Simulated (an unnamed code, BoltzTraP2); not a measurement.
# Carriers in TaCuN2, part 2 of 4

Aim: where do the bands of TaCuN2 have their extrema, how heavy are electrons and holes, and what Seebeck coefficient follows?

unnamed code; DFT PBEsol, scalar-relativistic, plane waves, PAW.

So far, gap on the ground-state mesh (eV): step 2 (a first look on a coarse mesh) 0.897; step 3 (relaxing cell and atoms, k-mesh 9×9×9) 0.447; step 4 (relaxing cell and atoms, k-mesh 15×15×15, smearing width 0.02 eV) 0.406. The relaxed cell has a = 3.121, c = 17.344 Å (conventional setting).

## (5) Tight relaxation

The runs that follow take small differences, which need a base closer to rest than an ordinary relaxation gives.

The input, input.yaml:

```yaml
crystal:
  lattice:
    - [1.5606927914, 0.9010664032, 5.7812226576]
    - [-1.5606927914, 0.9010664032, 5.7812226576]
    - [0.0, -1.8021328065, 5.7812226576]
  atoms:
    - { symbol: Ta, position: [0.5, 0.5, 0.5] }
    - { symbol: Cu, position: [1.0, 0.0, 0.0] }
    - { symbol: "N", position: [0.1055676604, 0.1055676604, 0.1055676604] }
    - { symbol: "N", position: [0.8944323396, 0.8944323396, 0.8944323396] }
kpoints:
  mp_grid: { grid: [15, 15, 15] }
hamiltonian:
  xc: pbesol
scf:
  occupations: { method: fixed }
output:
  forces: true
  stress: true
  eigenvalues: true
relax:
  adjacent_minimum: "off"
  f_tol: 0.001
  max_steps: 60
  cell: { stress_tol: 0.01 }
```

Command:

```console
$ dft run input.yaml --threads 2 --pin off --max-ram 5120MiB --backend cpu --events-out ev --progress --plain --runs-dir out
```

Numbers of over 12 decimals in the logs are rounded to 6 here.

Output:

```text
[...]
Crystal: 4 atoms, lattice volume = 48.780 Å³
Basis set: ecut = 420 eV, 955 PW (Γ), FFT grids on a1−a3, a2−a3, a3, exchange–correlation on 48×48×90 points (8 copies of the dense FFT grid, shifted against one another)
Bands: 26, of which v1, the nominal top of the filled ones, is band 21 counted from 1 (20 counted from 0)
Symmetry: 12 space group operations
[...]
cell:  # Å, volume = 48.7826 Å³
    - [1.560800, 0.901129, 5.780688]
    - [-1.560800, 0.901129, 5.780688]
    - [0, -1.802257, 5.780688]
  atoms:
    - { symbol: Ta, position: [0.500000, 0.500000, 0.500000] }
    - { symbol: Cu, position: [1.000000, -1.1102230246251565e-16, -5.551115123125783e-17] }
    - { symbol: N, position: [0.105568, 0.105568, 0.105568] }
    - { symbol: N, position: [0.894432, 0.894432, 0.894432] }
[key lines of the parts left out:]
SCF converged after 7 iterations
Free energy (F): -17154.668504 eV
Fermi energy:    13.133633 eV
P = ⅓ Tr σ = -0.0015 GPa (-0.015 kbar)
```

Wall time 65 s (2 threads of Intel Xeon Platinum 8259CL at 2.50GHz (Skylake/Cascade Lake), shared host); peak memory 0.68 GiB; 2.1 min of CPU time.

Little changed from the start: no atom moved by 0.005 Å and no cell edge by 0.1 %.

Numbers from this step:

```
pressure                            : -0.001493 GPa
gap on the ground-state mesh        : 0.4063 eV
direct gap on the ground-state mesh : 0.8174 eV
```

## (6) Bands over the whole zone

Transport needs the bands over the whole zone. They are solved at fixed density on 18×18×18 points, with empty bands.

The input, input.yaml:

```yaml
crystal:
  lattice:
    - [1.5608004107, 0.9011285372, 5.7806876975]
    - [-1.5608004107, 0.9011285372, 5.7806876975]
    - [0.0, -1.8022570745, 5.7806876975]
  atoms:
    - { symbol: Ta, position: [0.5, 0.5, 0.5] }
    - { symbol: Cu, position: [1.0, 0.0, 0.0] }
    - { symbol: "N", position: [0.1055681483, 0.1055681483, 0.1055681483] }
    - { symbol: "N", position: [0.8944318517, 0.8944318517, 0.8944318517] }
kpoints:
  mp_grid: { grid: [15, 15, 15] }
  band_path:
    path:
      - [[0.0, 0.0, 0.0], [0.5, 0.5, 0.5], [0.81713303, 0.18286697, 0.5]]
      - [[0.5, -0.18286697, 0.18286697], [0.5, 0.0, 0.0], [0.0, 0.0, 0.0], [0.34143349, -0.34143349, 0.0]]
      - [[0.65856651, 0.0, 0.34143349], [0.5, 0.0, 0.5], [0.0, 0.0, 0.0]]
    npoints: 8
hamiltonian:
  xc: pbesol
scf:
  occupations: { method: gaussian, width: 0.01 }
  n_extra_bands: 10
output:
  eigenvalues: true
  boltztrap: { nscf_kmesh: [18, 18, 18] }
checkpoint:
  read: start.run
  write: ck
  compress: false
  write_wavefunctions: false
  write_every: 100000
```

Output:

```text
Warning: checkpoint.read: basis.xc_grid differs: saved 2, current 1 (points along each axis for each point of the dense box; where the key is left out runs that use forces, runs that use the stress, dielectric runs by a finite field, finite-displacement phonons, runs of phonons.displacement_patterns under a GGA or a meta-GGA, phonons by method: dfpt, dielectric runs by the response, runs on support functions, runs on [...]
[...]
Crystal: 4 atoms, lattice volume = 48.783 Å³
Basis set: ecut = 420 eV, 955 PW (Γ), FFT grids on a1−a3, a2−a3, a3
Bands: 31, of which v1, the nominal top of the filled ones, is band 21 counted from 1 (20 counted from 0)
Symmetry: 12 space group operations
[...]
k-points: 344 of 3375
[...]
SCF iter   6: F=-17154.668504 eV  HF=-17154.668504 eV  |F-HF|=3.64e-12  |Δ(HF+E_count)|=    0.00e0  Δρ=2.11e-8  dr2=1.60e-13  ethr=1.00e-12  ⟨swp⟩=1.0  Hψ=22704  notcnv=0
SCF 1 converged in 6 iterations: F = -17154.668504 eV  dr2 = 1.60e-13
[...]
NSCF: frozen V_eff on 59 k-points
[...]
SCF converged after 6 iterations
Free energy (F): -17154.668504 eV
[...]
Internal energy: -17154.668504 eV  (E = F + TS)
E sigma→0 (E₀):  -17154.668504 eV
Fermi energy:    13.336751 eV
[...]
--- Band table (eV; the first three rows and the last of 344) ---
  k-point 0: bands = [... 17 lower, 11.2840, 11.2840, 12.0746, 12.0746, 14.3741, 14.3741, 14.6348, 17.5219, ... 6 higher]
  k-point 1: bands = [... 17 lower, 11.2677, 11.3262, 11.7677, 11.9083, 14.4780, 14.6112, 14.6831, 17.6162, ... 6 higher]
  k-point 2: bands = [... 17 lower, 11.2269, 11.2916, 11.5534, 11.6783, 14.5800, 14.8563, 15.1333, 17.8247, ... 6 higher]
  k-point 343: bands = [... 17 lower, 11.1179, 11.1501, 12.8018, 12.9267, 14.4059, 14.6010, 16.1504, 17.8481, ... 6 higher]
```

The job ended after 24 s (2 threads; peak memory 0.71 GiB; 47 s of CPU time).

This step gave:

```yaml
direct_gap_on_the_ground_state_mesh: 0.8175 eV
```

Electronic bands along the path, in eV, zero at the Fermi level of the run; v1 is the highest filled band, c1 the lowest empty one:

| point | v4 | v3 | v2 | v1 | c1 | c2 | c3 | c4 |
| --- | --- | --- | --- | --- | --- | --- | --- | --- |
| Γ | -2.05 | -2.05 | -1.26 | -1.26 | 1.04 | 1.04 | 1.30 | 4.18 |
| halfway | -2.21 | -2.21 | -0.62 | -0.62 | 1.01 | 1.01 | 2.17 | 4.10 |
| T | -2.21 | -2.21 | -0.19 | -0.19 | 0.97 | 0.97 | 2.74 | 4.51 |
| halfway | -2.23 | -1.63 | -1.56 | -1.39 | 1.43 | 1.69 | 3.46 | 4.09 |
| H2 | -2.08 | -1.86 | -1.21 | -0.82 | 1.27 | 2.85 | 3.21 | 4.51 |
| jump to H0 | -2.08 | -1.86 | -1.21 | -0.82 | 1.27 | 2.85 | 3.21 | 4.51 |
| halfway | -1.90 | -1.49 | -1.19 | -0.60 | 0.86 | 3.05 | 3.09 | 4.03 |
| L | -1.71 | -1.24 | -0.81 | -0.58 | 0.18 | 3.00 | 3.28 | 3.62 |
| halfway | -2.10 | -1.97 | -1.56 | -1.24 | 1.16 | 2.09 | 2.72 | 4.57 |
| Γ | -2.05 | -2.05 | -1.26 | -1.26 | 1.04 | 1.04 | 1.30 | 4.18 |
| halfway | -2.26 | -1.82 | -1.78 | -1.04 | 1.47 | 2.34 | 2.94 | 4.11 |
| S0 | -2.09 | -1.91 | -1.15 | -0.82 | 1.24 | 2.96 | 3.17 | 4.46 |
| jump to S2 | -2.09 | -1.91 | -1.15 | -0.82 | 1.24 | 2.96 | 3.17 | 4.46 |
| halfway | -2.15 | -1.86 | -1.56 | -0.97 | 1.38 | 2.88 | 3.12 | 3.58 |
| F | -2.26 | -1.84 | -1.71 | -1.13 | 0.99 | 3.05 | 3.18 | 3.29 |
| halfway | -2.11 | -1.97 | -1.81 | -1.44 | 0.92 | 2.60 | 2.68 | 4.02 |
| Γ | -2.05 | -2.05 | -1.26 | -1.26 | 1.04 | 1.04 | 1.30 | 4.18 |

The path shows an indirect gap of 0.37 eV (valence top at T, conduction bottom at L). The least direct gap is 0.76 eV.

## (7) Search between mesh points

An extremum need not lie on a mesh point. Small steps around each candidate give slope and curvature, and a Newton step moves towards the true extremum.

input.yaml, the sections that differ from step 6:

```yaml
kpoints:
  mp_grid: { grid: [15, 15, 15] }
output:
  eigenvalues: true
  eigenstates:
    kpoints:
      - [0.277777778, 0.277777778, -0.333333333]
      - [0.294008975, 0.261546581, -0.333333333]
      - [0.287148864, 0.287148864, -0.352075506]
      - [0.337892756, 0.337892756, -0.273218355]
      - [0.295881326, 0.272926947, -0.34658605]
      - [0.282628609, 0.25967423, -0.320080616]
      - [0.331762676, 0.308808297, -0.290825625]
      - [0.246747259, 0.22379288, -0.375841042]
      [... 30 more points cut here ...]
# crystal, hamiltonian, scf, checkpoint: as in step 6
```

Output:

```text
[...]
Crystal: 4 atoms, lattice volume = 48.783 Å³
Basis set: ecut = 420 eV, 955 PW (Γ), FFT grids on a1−a3, a2−a3, a3
Bands: 31, of which v1, the nominal top of the filled ones, is band 21 counted from 1 (20 counted from 0)
Symmetry: 12 space group operations
[...]
k-points: 344 of 3375
[...]
SCF iter   6: F=-17154.668504 eV  HF=-17154.668504 eV  |F-HF|=3.64e-12  |Δ(HF+E_count)|=    0.00e0  Δρ=2.11e-8  dr2=1.60e-13  ethr=1.00e-12  ⟨swp⟩=1.0  Hψ=22704  notcnv=0
SCF 1 converged in 6 iterations: F = -17154.668504 eV  dr2 = 1.60e-13
[...]
SCF converged after 6 iterations
Free energy (F): -17154.668504 eV
[...]
Internal energy: -17154.668504 eV  (E = F + TS)
E sigma→0 (E₀):  -17154.668504 eV
Fermi energy:    13.336751 eV
[...]
--- Band table (eV; the first three rows and the last of 344) ---
  k-point 0: bands = [... 17 lower, 11.2840, 11.2840, 12.0746, 12.0746, 14.3741, 14.3741, 14.6348, 17.5219, ... 6 higher]
  k-point 1: bands = [... 17 lower, 11.2677, 11.3262, 11.7677, 11.9083, 14.4780, 14.6112, 14.6831, 17.6162, ... 6 higher]
  k-point 2: bands = [... 17 lower, 11.2269, 11.2916, 11.5534, 11.6783, 14.5800, 14.8563, 15.1333, 17.8247, ... 6 higher]
  k-point 343: bands = [... 17 lower, 11.1179, 11.1501, 12.8018, 12.9267, 14.4059, 14.6010, 16.1504, 17.8481, ... 6 higher]
```

Wall time 13 s (2 threads); peak memory 0.69 GiB.

## (8) Search between mesh points

input.yaml, the sections that differ from step 7:

```yaml
output:
  eigenvalues: true
  eigenstates:
    kpoints:
      - [0.351811926, 0.351811926, -0.288931919]
      - [0.357222325, 0.346401527, -0.288931919]
      - [0.354935621, 0.354935621, -0.295179309]
      - [0.371850252, 0.371850252, -0.268893593]
      - [0.357846442, 0.350194982, -0.293349491]
      - [0.353428869, 0.34577741, -0.284514346]
      - [0.369806892, 0.362155432, -0.274762683]
      - [0.341468419, 0.33381696, -0.303101155]
      [... 30 more points cut here ...]
# crystal, kpoints, hamiltonian, scf, checkpoint: as in step 7
```

Output:

```text
[...]
Crystal: 4 atoms, lattice volume = 48.783 Å³
Basis set: ecut = 420 eV, 955 PW (Γ), FFT grids on a1−a3, a2−a3, a3
Bands: 31, of which v1, the nominal top of the filled ones, is band 21 counted from 1 (20 counted from 0)
Symmetry: 12 space group operations
[...]
k-points: 344 of 3375
[...]
--- Band table (eV; the first three rows and the last of 344) ---
  k-point 0: bands = [... 17 lower, 11.2840, 11.2840, 12.0746, 12.0746, 14.3741, 14.3741, 14.6348, 17.5219, ... 6 higher]
  k-point 1: bands = [... 17 lower, 11.2677, 11.3262, 11.7677, 11.9083, 14.4780, 14.6112, 14.6831, 17.6162, ... 6 higher]
  k-point 2: bands = [... 17 lower, 11.2269, 11.2916, 11.5534, 11.6783, 14.5800, 14.8563, 15.1333, 17.8247, ... 6 higher]
  k-point 343: bands = [... 17 lower, 11.1179, 11.1501, 12.8018, 12.9267, 14.4059, 14.6010, 16.1504, 17.8481, ... 6 higher]
[key lines of the parts left out:]
SCF converged after 6 iterations
Free energy (F): -17154.668504 eV
Fermi energy:    13.336751 eV
```

The job ended after 14 s (2 threads; peak memory 0.69 GiB).

## (9) Effective masses

The curvature is taken from levels at small steps around each extremum, in 13 directions and at two step lengths.

input.yaml, the sections that differ from step 8:

```yaml
output:
  eigenvalues: true
  eigenstates:
    kpoints:
      - [0.0, 0.0, -0.5]
      - [0.001987273, -0.001987273, -0.5]
      - [0.001147352, 0.001147352, -0.502294705]
      - [0.0073602, 0.0073602, -0.4926398]
      - [0.002216515, -0.000593913, -0.501622601]
      - [0.000593913, -0.002216515, -0.498377399]
      - [0.006609662, 0.003799233, -0.494795553]
      - [-0.003799233, -0.006609662, -0.505204447]
      [... 257 more points cut here ...]
# crystal, kpoints, hamiltonian, scf, checkpoint: as in step 8
```

Output:

```text
[...]
Crystal: 4 atoms, lattice volume = 48.783 Å³
Basis set: ecut = 420 eV, 955 PW (Γ), FFT grids on a1−a3, a2−a3, a3
Bands: 31, of which v1, the nominal top of the filled ones, is band 21 counted from 1 (20 counted from 0)
Symmetry: 12 space group operations
[...]
k-points: 344 of 3375
[...]
SCF iter   6: F=-17154.668504 eV  HF=-17154.668504 eV  |F-HF|=3.64e-12  |Δ(HF+E_count)|=    0.00e0  Δρ=2.11e-8  dr2=1.60e-13  ethr=1.00e-12  ⟨swp⟩=1.0  Hψ=22704  notcnv=0
SCF 1 converged in 6 iterations: F = -17154.668504 eV  dr2 = 1.60e-13
[...]
SCF converged after 6 iterations
Free energy (F): -17154.668504 eV
[...]
Internal energy: -17154.668504 eV  (E = F + TS)
E sigma→0 (E₀):  -17154.668504 eV
Fermi energy:    13.336751 eV
[...]
--- Band table (eV; the first three rows and the last of 344) ---
  k-point 0: bands = [... 17 lower, 11.2840, 11.2840, 12.0746, 12.0746, 14.3741, 14.3741, 14.6348, 17.5219, ... 6 higher]
  k-point 1: bands = [... 17 lower, 11.2677, 11.3262, 11.7677, 11.9083, 14.4780, 14.6112, 14.6831, 17.6162, ... 6 higher]
  k-point 2: bands = [... 17 lower, 11.2269, 11.2916, 11.5534, 11.6783, 14.5800, 14.8563, 15.1333, 17.8247, ... 6 higher]
  k-point 343: bands = [... 17 lower, 11.1179, 11.1501, 12.8018, 12.9267, 14.4059, 14.6010, 16.1504, 17.8481, ... 6 higher]
```

It took 18 s on 2 threads; peak memory 0.69 GiB; 35 s of CPU time.

Numbers from this step:

| Item | Value |
| --- | --- |
| gap | 0.3745 eV |
| least direct gap at the extrema | 0.7617 eV |

Principal masses from central differences at 0.008 and 0.03 1/Å; none where several bands meet, where no mass tensor could be fitted or where the gap at the point is too small for a parabola. Band extrema:

| band | point | k1 | k2 | k3 | valleys in the zone | degeneracy | E - E_VBM (eV) | direct gap there (eV) | m1 (m_e) | m2 (m_e) | m3 (m_e) | DOS mass of one valley (m_e) | conductivity mass (m_e) | non-parabolicity (1/eV) |
| --- | --- | --- | --- | --- | --- | --- | --- | --- | --- | --- | --- | --- | --- | --- |
| conduction | L | 0 | 0 | -0.5 | 3 | 1 | 0.3745 | 0.7617 | 0.145 | 0.311 | 2.16 | 0.46 | 0.283 | - |
| conduction | (0.33,0.33,0.7) | 0.3282 | 0.3282 | -0.3021 | 6 | 1 | 0.4009 | 1.159 | 0.271 | 0.278 | 1.24 | 0.454 | 0.371 | - |
| conduction | (0.08,0.08,0.55) | 0.0782 | 0.0782 | -0.45 | 6 | 1 | 0.3901 | 0.8049 | 0.161 | 0.307 | 6.91 | 0.698 | 0.312 | - |
| valence | T | -0.5 | -0.5 | -0.5 | 1 | 2 | 0 | 1.163 | - | - | - | - | - | - |
| valence | L | 0 | 0 | -0.5 | 3 | 1 | -0.3872 | 0.7617 | - | - | - | - | - | - |

Cartesian directions of the cell. Directional masses, by row:

```csv
band,point,branch from the edge,offset from the edge (eV),m along 100 (m_e),m along 010 (m_e),m along 001 (m_e),m along 110 (m_e),m along 101 (m_e),m along 011 (m_e),m along 111 (m_e)
conduction,L,1,0,0.311,0.239,0.313,0.27,0.312,2.06,0.708
conduction,"(0.33,0.33,0.7)",1,0,0.271,0.425,0.492,0.331,0.347,1.22,0.564
conduction,"(0.08,0.08,0.55)",1,0,0.307,0.287,0.348,0.298,0.324,6.39,0.837
valence,T,1,0,0.329,0.329,0.57,0.329,0.429,0.38,0.411
valence,T,2,0,0.209,0.208,0.57,0.209,0.3,0.329,0.253
valence,L,1,0,-,0.227,0.274,0.455,0.55,1.28,1.96
```

The refined gap is 0.374 eV, 32 meV under the value on the ground-state mesh, which misses an extremum. Spin–orbit coupling is left out, and with these heavy atoms it can move the edges and change the masses.

[end of part 2 of 4]

[Launcher and loader lines and one remark on files are left out of these logs.]

[Logs are printed without paths, hosts, clocks, repeated set-up lines and the standing remarks that a program may print on its own settings, such as how far it seeks lower states.]

[Hosts, paths, dates, database ids (printed as entryN), source tags and the programs' standing remarks are cut or masked in the printed files.]
